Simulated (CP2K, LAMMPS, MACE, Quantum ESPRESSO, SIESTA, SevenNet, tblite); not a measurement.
# Pressure against volume in amorphous 29Ga2O3-71GeO2 (mol %) (86 atoms), QE, PBE

Density of this cell: 4.62 g/cm³. The cell holds 86 atoms: 14 Ga, 17 Ge and 55 O. Cell: a = 10.359 Å, b = 10.359 Å, c = 10.359 Å, α = 90.0°, β = 90.0°, γ = 90.0°. 86 atoms (14 Fe, 17 Ge, 55 O) placed at random at 4.41 g/cm³, melted at 5000 K for 10 ps at fixed volume with the Morse and Coulomb pair potential with partial charges (Pedone, Malavasi, Menziani, Cormack and Segre, J. Phys. Chem. B 110, 11780 (2006)). Quenched from 5000 K to 300 K at 100 K/ps and fixed volume, held 5 ps, then minimised at fixed cell. Then Fe was replaced by Ga and the cell scaled by 1.006 (the potential has no terms for the new elements, so the cell is a start for a DFT relaxation). Then the atoms were relaxed with MACE MPA-0 medium in the fixed cell.

Calculated with Quantum ESPRESSO 7.5: PBE; plane waves, SSSP efficiency, 70/560 Ry; k-points Γ. The unchanged cell has V0 = 12.926 Å³ an atom and P0 = -1.948 GPa. It is scaled evenly, and MACE MPA-0 medium relaxes the atoms at each volume before the single point.

| volume (Å³/atom) | pressure (GPa) |
| --- | --- |
| 12.150 | ? |
| 12.538 | -0.5223 |
| 13.314 | -3.282 |
| 13.702 | -3.571 |

Task: Fit a second-order expansion in ln V to the rows given and extrapolate to the withheld row.

**Working.**

To second order in u = ln(V/V0), P = P0 − B u + ½ B B′ u², with B the bulk modulus at V0 and B′ its pressure derivative. So v = (P − P0)/u is a line in u, with intercept −B and slope ½ B B′.

| u | v (GPa) |
| --- | --- |
| -0.0304592 | -46.7970 |
| 0.0295588 | -45.1507 |
| 0.0582689 | -27.8639 |

With n = 3: mean u = 0.0191228, mean v = -39.9372, Σ(u − ū)² = 0.0040997, Σ(u − ū)(v − v̄) = 0.75834. Slope b = 0.75834 / 0.0040997 = 184.97; intercept a = v̄ − b ū = -43.474.

So B = 43.5 GPa and B′ = 2b/B = 8.5. At the withheld volume u = -0.06188, v = a + b u = -54.92 GPa, and P = P0 + u v.

Prediction at 12.150: 1.450 GPa. The run gave 1.701 GPa, so the fit is low by 0.25 GPa (15 % of the value).

B′ = 8.5 rests on three points, and the miss at the fourth puts it in doubt. Among the rows given, the largest miss of the fit is at 13.702, by 0.28 GPa (5.3 % of the range of the table).

Limits: Static cells at zero temperature, with the cell shape held. The atoms follow MACE MPA-0 medium, not this level's own minimum.

Wall times in the study that this comes from, which may hold more runs than are used here (Ga14Ge17O55, 86 atoms), on shared hosts:

| program | run | level | k-mesh | hardware | runs | wall time |
| --- | --- | --- | --- | --- | --- | --- |
| Quantum ESPRESSO's pw.x | SCF | PBE | 1×1×1 | 4 MPI ranks of Arm Neoverse V1 | 5 | 8.2 to 8.5 min each |

[Hosts, paths, dates, database ids (printed as entryN), source tags and the programs' standing remarks are cut or masked in the printed files.]
